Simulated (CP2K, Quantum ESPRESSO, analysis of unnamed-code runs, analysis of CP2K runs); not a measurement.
## Where H_I puts its levels in KI (Fm-3m) (CP2K)

Question: at which Fermi levels does H_I in KI (Fm-3m) change its charge? Model: a cell of 64 host atoms with 1 I taken out and 1 H put in.

Calculated with CP2K 2026.2; CP2K Gaussian and plane waves DFT, PBEsol, SR-DZVP basis, GTH potentials; charged supercells in a uniform background, point-charge correction with alignment at far sites; the defect is named by its starting site, which the atom put in leaves on relaxing, at some charges or all; energies and band edges count from a defect-free reference that was run again at each level.

## 1. Set-up

The cell holds 64 atoms: 32 K, 31 I and 1 H. Cell: a = 14.170 Å, b = 14.170 Å, c = 14.170 Å, α = 90.0°, β = 90.0°, γ = 90.0°. It derives from KI (space group Fm-3m). Nearest the centre at fractional (0.250, 0.499, 0.498): H31 at 0.00 Å, K25 at 3.52 Å, K28 at 3.52 Å, K12 at 3.52 Å, K27 at 3.52 Å, K57 at 3.52 Å, K19 at 3.53 Å, I21 at 4.95 Å.

Known beforehand: the electronic dielectric constant, 2.96, and the static one, 5.51, from a response run on this crystal (DFPT, PBEsol, Quantum ESPRESSO) at that run's own cell.

The cell's shortest repeat is 14.2 Å.

The lattice is that of the generated start and is not relaxed at this level, so the cell is under some stress. The defect cells started from host positions that belonged to a slightly different cell and were relaxed from there (far atoms can keep part of that offset, which is not corrected); the defect-free reference was therefore run again, with its atoms relaxed in this cell from the symmetric sites after random displacements of about 0.02 Å, and all energies, band edges, site potentials and the largest displacements by state count from it. The distances above are those of the first positions.

## 2. Band edges

Levels are counted from the valence top, which comes from the defect-free supercell, zone centre alone; the energy of the host comes from the defect-free supercell at the defects' own k-points, so that the host's part of the sampling error cancels.

The reference run again (same program, basis, grids and k-point as the defect cells; input and log not shown here) gives a total energy of -34599.587 eV, 0.049 eV below the mismatched cell, a highest filled level at 0.319 eV and a lowest empty one at 4.030 eV on its own zero.

The gap at this level is 3.71 eV.

Test of the sampling: at the zone centre alone the host's energy lies 4 meV an atom above its value on a dense mesh of the primitive cell, both taken in plane waves, close enough for the relaxations.

## 3. Relaxing each charge state

Each state starts from the atoms near the defect displaced at random, so that no symmetry of the ideal site is imposed. An odd electron count needs spin polarisation, and the total moment is held fixed to keep the state apart from its neighbours in spin. Charge −1 is shown in full.

defect.inp

```
&GLOBAL
  PROJECT defect
  RUN_TYPE GEO_OPT
  PRINT_LEVEL LOW
&END GLOBAL
&FORCE_EVAL
  METHOD QS
  &DFT
    BASIS_SET_FILE_NAME BASIS_MOLOPT
    POTENTIAL_FILE_NAME GTH_POTENTIALS
    UKS T
    MULTIPLICITY 2
    CHARGE -1
    &MGRID
      CUTOFF 500
      REL_CUTOFF 45
      NGRIDS 5
    &END MGRID
    &QS
      METHOD GPW
      EPS_DEFAULT 1.0E-10
      EXTRAPOLATION USE_PREV_P
    &END QS
    &SCF
      SCF_GUESS ATOMIC
      EPS_SCF 1.0E-5
      MAX_SCF 150
      ADDED_MOS 16 16
      CHOLESKY OFF
      EPS_EIGVAL 1.0E-7
      &DIAGONALIZATION ON
        ALGORITHM STANDARD
      &END DIAGONALIZATION
      &MIXING ON
        METHOD BROYDEN_MIXING
        ALPHA 0.2
        BETA 1.5
        NBUFFER 8
      &END MIXING
      &SMEAR ON
        METHOD FERMI_DIRAC
        ELECTRONIC_TEMPERATURE [K] 116.045
        FIXED_MAGNETIC_MOMENT 1
      &END SMEAR
    &END SCF
    &XC
      &XC_FUNCTIONAL
        &GGA_X_PBE_SOL
        &END GGA_X_PBE_SOL
        &GGA_C_PBE_SOL
        &END GGA_C_PBE_SOL
      &END XC_FUNCTIONAL
    &END XC
    &PRINT
      &KPOINTS ON
      &END KPOINTS
      &MULLIKEN ON
        &EACH
          QS_SCF 0
          GEO_OPT 0
          CELL_OPT 0
          MD 0
        &END EACH
        ADD_LAST NUMERIC
      &END MULLIKEN
      &MO ON
        ENERGIES T
        OCCUPATION_NUMBERS T
        &EACH
          QS_SCF 0
          GEO_OPT 0
          CELL_OPT 0
          MD 0
        &END EACH
        ADD_LAST NUMERIC
      &END MO
      &E_DENSITY_CUBE ON
        STRIDE 2 2 2
        &EACH
          QS_SCF 0
          GEO_OPT 0
          CELL_OPT 0
          MD 0
        &END EACH
        ADD_LAST NUMERIC
      &END E_DENSITY_CUBE
      &V_HARTREE_CUBE ON
        STRIDE 2 2 2
        &EACH
          QS_SCF 0
          GEO_OPT 0
          CELL_OPT 0
          MD 0
        &END EACH
        ADD_LAST NUMERIC
      &END V_HARTREE_CUBE
    &END PRINT
  &END DFT
  &SUBSYS
    &CELL
      A 14.1697424000 0.0000000000 0.0000000000
      B 0.0000000000 14.1697424000 0.0000000000
      C 0.0000000000 0.0000000000 14.1697424000
      PERIODIC XYZ
    &END CELL
    &COORD
      K   0.0178175719 0.0195510563 0.0326369625
      K   0.0281665719 3.5514390563 3.5628409625
      K   3.5569425719 0.0208330563 3.5327689625
      K   3.5620135719 3.5172890563 0.0304639625
      I   0.0349935719 0.0353250563 3.5565239625
      I   0.0345935719 3.5382370562 0.0326909625
      I   3.5467405719 -0.0164359437 0.0144899625
      I   3.5549585719 3.5450080563 3.5635959625
      K   0.0140245719 0.0099700563 7.0825309625
      K   0.0165765719 3.5693620563 10.6165219625
      K   3.5527815719 0.0080090563 10.5911719625
      K   3.5283641223 3.5244790164 7.0520605748
      I   0.0226615719 0.0402610563 10.6038179625
      I   0.0296195719 3.5503070562 7.0937109625
      I   3.5373185719 0.0077910563 7.0591479625
      I   3.5441495719 3.5395010563 10.6155439625
      K   0.0494955719 7.0674670563 0.0317649625
      K   0.0188385719 10.6174910562 3.5485829625
      K   3.5246443565 7.0377968881 3.4835797330
      K   3.5594855719 10.5711050562 0.0057439625
      I   0.0356815719 7.0877870562 3.5532499625
      I   0.0249495719 10.5983650562 0.0124749625
      I   3.5717105719 7.0560150562 -0.0075350375
      I   3.5332115719 10.5886690562 3.5281229625
      K   -0.0056730143 7.1179103809 7.0981019715
      K   0.0153285719 10.6243320563 10.5955749625
      K   3.5344684966 7.0841900731 10.5275832432
      K   3.5199799346 10.5553251889 7.0677221563
      I   0.0286785719 7.0989410562 10.6222949625
      I   0.0198825719 10.5936900562 7.0677809625
      H   3.5416730109 7.0854804178 7.0968680579
      I   3.5438135719 10.5951770562 10.5798589625
      K   7.0800005719 0.0058330563 0.0262779625
      K   7.0833685719 3.5614250563 3.5751659625
      K   10.6073225719 0.0478800563 3.5718349625
      K   10.5882675719 3.5501860563 0.0165829625
      I   7.0768615719 0.0406980563 3.5522049625
      I   7.0681985719 3.5340440563 0.0426259625
      I   10.6014475719 0.0192710563 0.0457719625
      I   10.6049275719 3.5807280563 3.5519829625
      K   7.0571925719 0.0375690563 7.0786109625
      K   7.0667085719 3.5503980563 10.6072039625
      K   10.6132425719 0.0256010563 10.6115459625
      K   10.6184075719 3.5739150563 7.0734599625
      I   7.0794155719 0.0299470563 10.6009639625
      I   7.0852065719 3.5547760563 7.0902209625
      I   10.5865095719 0.0435380563 7.0852969625
      I   10.5965985719 3.5567330563 10.5923319625
      K   7.0847725719 7.0711450563 0.0286999625
      K   7.0584435719 10.6186780562 3.5453539625
      K   10.6180605719 7.1019110563 3.5571229625
      K   10.6212125719 10.5862140562 0.0319219625
      I   7.0836285719 7.0914130563 3.5574349625
      I   7.1004485719 10.5931740562 0.0213279625
      I   10.6089595719 7.0658460563 0.0207519625
      I   10.6045035719 10.6200220562 3.5607249625
      K   7.0749952037 7.0380008634 7.0479454722
      K   7.0734465719 10.6118250562 10.5987079625
      K   10.6024085719 7.0777880563 10.6109259625
      K   10.5833815719 10.6113390562 7.0787919625
      I   7.0644475719 7.0766220562 10.6030649625
      I   7.0646885719 10.6172270562 7.0687549625
      I   10.5963825719 7.0891590562 7.0929859625
      I   10.5912925719 10.6009540562 10.5992269625
    &END COORD
    &KIND K
      BASIS_SET DZVP-MOLOPT-SR-GTH-q9
      POTENTIAL GTH-PBE-q9
    &END KIND
    &KIND I
      BASIS_SET DZVP-MOLOPT-SR-GTH-q7
      POTENTIAL GTH-PBE-q7
    &END KIND
    &KIND H
      BASIS_SET DZVP-MOLOPT-SR-GTH-q1
      POTENTIAL GTH-PBE-q1
    &END KIND
    &PRINT
      &ATOMIC_COORDINATES ON
      &END ATOMIC_COORDINATES
      &CELL ON
      &END CELL
    &END PRINT
  &END SUBSYS
  &PRINT
    &FORCES ON
    &END FORCES
  &END PRINT
&END FORCE_EVAL
&MOTION
  &GEO_OPT
    OPTIMIZER BFGS
    MAX_ITER 80
    MAX_FORCE [eV*angstrom^-1] 0.04
    RMS_FORCE [eV*angstrom^-1] 0.04
    MAX_DR 5.0E-2
    RMS_DR 3.0E-2
  &END GEO_OPT
  &PRINT
    &TRAJECTORY ON
    &END TRAJECTORY
    &CELL ON
    &END CELL
    &FORCES ON
    &END FORCES
    &RESTART OFF
    &END RESTART
    &RESTART_HISTORY OFF
    &END RESTART_HISTORY
  &END PRINT
&END MOTION
```

On the command line:

```bash
$ OMP_NUM_THREADS=1 cp2k.psmp -i defect.inp -o defect.out
```

Numbers of over 12 decimals in the logs are rounded to 6 here.

Log:

```text
CP2K| version string:                                       CP2K version 2026.2
 CP2K| Input file name                                                defect.inp

[...]
GLOBAL| Basis set file name                                        BASIS_MOLOPT
 GLOBAL| Potential file name                                      GTH_POTENTIALS
[...]
GLOBAL| Project name                                                     defect
 GLOBAL| Run type                                                        GEO_OPT
[...]
GLOBAL| Total number of message passing processes                             1
 GLOBAL| Number of threads for this process                                    1
[...]
CELL| Volume [angstrom^3]:                                          2845.023546
 CELL| Vector a [angstrom]:      14.170     0.000     0.000   |a| =    14.169742
 CELL| Vector b [angstrom]:       0.000    14.170     0.000   |b| =    14.169742
 CELL| Vector c [angstrom]:       0.000     0.000    14.170   |c| =    14.169742
 CELL| Angle (b,c), alpha [degree]:                                    90.000000
 CELL| Angle (a,c), beta  [degree]:                                    90.000000
 CELL| Angle (a,b), gamma [degree]:                                    90.000000
 CELL| Numerically orthorhombic:                                             YES
 CELL| Periodicity                                                           XYZ

[...]
TOTAL NUMBERS AND MAXIMUM NUMBERS

  Total number of            - Atomic kinds:                                   3
                             - Atoms:                                         64
[...]
MO| Sum:                                                             254.000000
 MO| E(Fermi):            0.165984 a.u.          4.516648 eV
 MO| Band gap:            0.034180 a.u.          0.930077 eV

 MO| BETA EIGENVALUES AND OCCUPATION NUMBERS
 MO|
 MO|  Index      Eigenvalue [a.u.]        Eigenvalue [eV]             Occupation
 [... lower levels ...]
[...]
MO|    268               0.212218               5.774749               0.000000
 MO|    269               0.212437               5.780711               0.000000
 MO| Sum:                                                             253.000000
 MO| E(Fermi):            0.133426 a.u.          3.630714 eV
 MO| Band gap:            0.096148 a.u.          2.616330 eV

  Integrated spin density:                                          1.0000000000
  Integrated absolute spin density:                                 1.0545115168

 The sum of alpha and beta density is written in Cube    file format to the file:

 defect-ELECTRON_DENSITY-1_23.cube

 The spin density is written in Cube    file format to the file:

 defect-SPIN_DENSITY-1_23.cube

 !-----------------------------------------------------------------------------!
                     Mulliken Population Analysis

 #  Atom  Element  Kind  Atomic population (alpha,beta) Net charge  Spin moment
       1     K        1         4.301752     4.260942     0.437306     0.040811
       2     K        1         4.308930     4.268387     0.422684     0.040543
       3     K        1         4.299349     4.258910     0.441740     0.040439
[...]
63     I        2         3.730378     3.735333    -0.465710    -0.004955
      64     I        2         3.733658     3.738717    -0.472375    -0.005059
 # Total charge and spin      254.000000   253.000000    -1.000000     1.000000

 !-----------------------------------------------------------------------------!

 ENERGY| Total FORCE_EVAL ( QS ) energy [hartree]          -1260.377692
[key lines of the parts left out:]
Fermi energy:                                                 0.149705
Total energy (extrapolated to T->0):                      -1260.377692
```

The job ended after 1.8 h (1 thread of Arm Neoverse V2, shared host; peak memory 7.5 GiB).

The trajectory file begins after the first move, so step 0 below is not the start; the moves count from the displaced start. The last entry is the final structure solved once more.

The steps of the relaxation (22 of 24):

| step | energy less that of the first step (eV) |
| --- | --- |
| 0 | 0.0000 |
| 1 | -0.1288 |
| 2 | -0.1356 |
| 3 | -0.1513 |
| 4 | -0.1563 |
| 5 | -0.1603 |
| 7 | -0.1797 |
| 8 | -0.1936 |
| 9 | -0.2234 |
| 10 | -0.2313 |
| 11 | -0.2393 |
| 12 | -0.2659 |
| 13 | -0.2783 |
| 14 | -0.2869 |
| 15 | -0.2925 |
| 16 | -0.2988 |
| 18 | -0.3115 |
| 19 | -0.3211 |
| 20 | -0.3295 |
| 21 | -0.3385 |
| 22 | -0.3417 |
| 23 | -0.3399 |

The atoms that moved most (Å):

| atom | dx | dy | dz | length |
| --- | --- | --- | --- | --- |
| H31 | 0.592 | 0.672 | 0.682 | 1.126 |
| K57 | -0.426 | 0.121 | 0.112 | 0.457 |
| K28 | 0.067 | -0.303 | 0.088 | 0.323 |
| K27 | 0.059 | 0.087 | -0.271 | 0.290 |
| K12 | 0.021 | -0.213 | 0.021 | 0.215 |
| I15 | 0.000 | -0.211 | 0.013 | 0.211 |
| K19 | 0.020 | 0.038 | -0.198 | 0.203 |
| I23 | -0.036 | 0.020 | -0.197 | 0.202 |

Neighbours of H31 at the end:

| atom | distance (Å) |
| --- | --- |
| K27 | 2.604 |
| K28 | 2.629 |
| K57 | 2.658 |
| I32 | 4.153 |
| I61 | 4.196 |
| I62 | 4.215 |
| K25 | 4.356 |
| K12 | 4.540 |
| K19 | 4.582 |

Energies on the run's own zero. States near gap, by row:

| spin | k | band | energy (eV) | filled by count |
| --- | --- | --- | --- | --- |
| up | 0 | 250 | 0.2008 | 1 |
| up | 0 | 251 | 0.2039 | 1 |
| up | 0 | 252 | 0.2067 | 1 |
| up | 0 | 253 | 1.283 | 1 |
| up | 0 | 254 | 3.905 | 1 |
| up | 0 | 255 | 4.835 | 0 |
| up | 0 | 256 | 5.089 | 0 |
| up | 0 | 257 | 5.094 | 0 |
| up | 0 | 258 | 5.264 | 0 |
| down | 0 | 249 | 0.0371 | 1 |
| down | 0 | 250 | 0.2041 | 1 |
| down | 0 | 251 | 0.207 | 1 |
| down | 0 | 252 | 0.2098 | 1 |
| down | 0 | 253 | 1.333 | 1 |
| down | 0 | 254 | 3.95 | 0 |
| down | 0 | 255 | 4.902 | 0 |
| down | 0 | 256 | 5.123 | 0 |
| down | 0 | 257 | 5.128 | 0 |

The states that were run, at the zone centre alone, on 1 thread of Arm Neoverse V2, shared host:

| charge | moment (μB) | outcome | structures computed | largest displacement of a host atom from its site (Å) | lowest empty less highest filled level (eV) | time |
| --- | --- | --- | --- | --- | --- | --- |
| +1 | 1 | crashed | - | - | - | 46 s |
| 0 | 0 | converged | 25 | 0.41 | 2.69 | 52 min |
| −1 | 1 | converged | 24 | 0.44 | 0.04 | 1.8 h |

Against the host's sites the lattice moves most at charge −1 (0.44 Å); the smallest move among the states is 0.41 Å.

At charge −1 and 0 the atom put in ends up to 1.13 Å from where it was put, so the defect's name tells the start alone.

## 4. Corrections and levels

A charged cell interacts with its images and the background. The point-charge term, screened by the static dielectric constant, takes that out, and the potential far from the defect is aligned with the host's. Chemical potentials: H (H2 molecule), I (solid I2 (Cmce)) and K (bcc), run alike.

By state, in eV; the first energy still holds the atoms taken out or put in:

| charge | moment (μB) | energy over the host, electrons at the valence top | point-charge term | potential shift at far sites | its spread | correction |
| --- | --- | --- | --- | --- | --- | --- |
| −1 | 1 | 302.644 | 0.262 | -0.006 | 0.030 | 0.268 |
| 0 | 0 | 299.026 | 0.000 | - | - | 0.000 |

Potentials at atomic sites for charge −1, some of the atoms; distances and the model charge refer to the site on which the defect was built:

| atom | distance from that site (Å) | potential less the host's (eV) | point-charge model (eV) |
| --- | --- | --- | --- |
| K57 | 3.108 | 0.146 | 0.338 |
| I53 | 4.925 | -0.110 | 0.052 |
| I16 | 4.961 | -0.112 | 0.049 |
| K34 | 6.098 | -0.100 | -0.035 |
| K10 | 6.150 | -0.108 | -0.038 |
| K44 | 7.878 | -0.115 | -0.065 |
| K60 | 7.906 | -0.063 | -0.065 |
| I6 | 8.631 | -0.126 | -0.098 |
| I56 | 8.665 | -0.110 | -0.098 |
| I55 | 9.990 | -0.095 | -0.107 |
| K52 | 10.605 | -0.087 | -0.128 |

Over the charge states the far sites scatter by a standard deviation of up to 0.03 eV about the model once its mean shift is taken off, which is the uncertainty of the alignment.

Limit set by the element alone; other compounds of these elements are not counted. Chemical potentials from the elements' reference states: I 0.00 eV, K -3.04 eV, H 0.00 eV. Formation energy by charge state (I-rich; gap 3.71 eV):

| charge | at valence top (eV) | at conduction bottom (eV) | correction included (eV) |
| --- | --- | --- | --- |
| 0 | 3.34 | 3.34 | 0.00 |
| −1 | 7.23 | 3.52 | 0.27 |

```
Fermi level (eV)  lowest formation energy (eV)
            0.00                          3.34
            0.34                          3.34
            0.67                          3.34
            1.01                          3.34
            1.35                          3.34
            1.69                          3.34
            2.03                          3.34
            2.36                          3.34
            2.70                          3.34
            3.04                          3.34
            3.37                          3.34
            3.71                          3.34
```

Limit set by the element alone; other compounds of these elements are not counted. Chemical potentials from the elements' reference states: K 0.00 eV, I -3.04 eV, H 0.00 eV. Formation energies (K-rich), with the Fermi level at the valence top and at the conduction bottom (gap 3.71 eV):

| charge | at valence top (eV) | at conduction bottom (eV) | correction included (eV) |
| --- | --- | --- | --- |
| 0 | 0.30 | 0.30 | 0.00 |
| −1 | 4.19 | 0.48 | 0.27 |

| Fermi level (eV) | lowest formation energy (eV) |
| --- | --- |
| 0.00 | 0.30 |
| 0.34 | 0.30 |
| 0.67 | 0.30 |
| 1.01 | 0.30 |
| 1.35 | 0.30 |
| 1.69 | 0.30 |
| 2.03 | 0.30 |
| 2.36 | 0.30 |
| 2.70 | 0.30 |
| 3.04 | 0.30 |
| 3.37 | 0.30 |
| 3.71 | 0.30 |

So at this level: (0/−1) at 3.89 eV (3.62 without the correction), in a gap of 3.71 eV. (0/−1) lies outside the gap, so the charge beyond is not the lowest at any Fermi level in the gap, within the error of the correction. At charge −1, 19 % of the majority spin lies within 4 Å of the centre, against 19 % for an even spread, which points to a carrier spread as in a band; the levels next to it are then no levels of a bound state. At the zone centre alone a defect band is sampled at one point, which in cells of this size can move these levels by tenths of an eV or more.

Charge transition levels, in eV, zero at the valence-band top of the host:

|  | conduction bottom | valence top |
| --- | --- | --- |
| H_I | 3.71 | 0.00 |

|  | level | energy (eV) |
| --- | --- | --- |
| H_I | (0/−1) | 3.89 |

## 5. Results

```
gap of the host (CP2K, PBEsol) : 3.71 eV
```

In words: At the level trusted most (CP2K, PBEsol, SR-DZVP, Γ) no transition falls inside the gap of 3.71 eV: charge 0 is lowest across it. Charge +1 was not obtained at that level, so the range of the outermost state is not bounded on that side. Of the charges placed (−1 and 0), 0 is the lowest from 0.02 eV above the valence top to 0.02 eV below the conduction bottom, a gap of 3.71 eV. (0/−1) reaches a band edge before or after the correction; the carrier may then sit in a band, where the point-charge correction doesn't apply and the value depends on how these k-points fill the band, which is not corrected here. Run too, but set aside: CP2K, HSE06, UZH-DZVP, ADMM, Γ (with potassium this set-up gives total energies about 60 eV a K atom above the first level, unlike all other elements run alike, and the cause was not found). CP2K warns that the screened exchange reaches further than half the cell and that total energies may suffer; neither this nor the small auxiliary basis was tested against a larger cell or plane waves, so the hybrid's gap and levels are rough. Not obtained: charge +1 with moment 1 μB (crashed). Only the charges −1 and 0 were placed; others may be stable too. Limits: PBEsol makes the gap too small and tends to spread out bound carriers; spin–orbit coupling, which can matter with heavy atoms, is left out.

[Logs are printed without paths, hosts, clocks, repeated set-up lines and the standing remarks that a program may print on its own settings, such as how far it seeks lower states.]

[Hosts, paths, dates, database ids (printed as entryN), source tags and the programs' standing remarks are cut or masked in the printed files.]

[For some hosts the program warned that the k-mesh of the response run may be too coarse for force constants and the static dielectric constant; such warnings are not shown here.]

[Charge tables in the logs are Mulliken or Hirshfeld populations, whose sizes and signs can differ; where basis functions stand at a vacancy, SIESTA counts their charge against the missing atom's valence.]

[In relaxation paths of CP2K, step 0 can be the structure after the first move, since the trajectory file begins there, and the last row can be the final structure solved once more.]

[This study's Quantum ESPRESSO runs used version 7.5.]
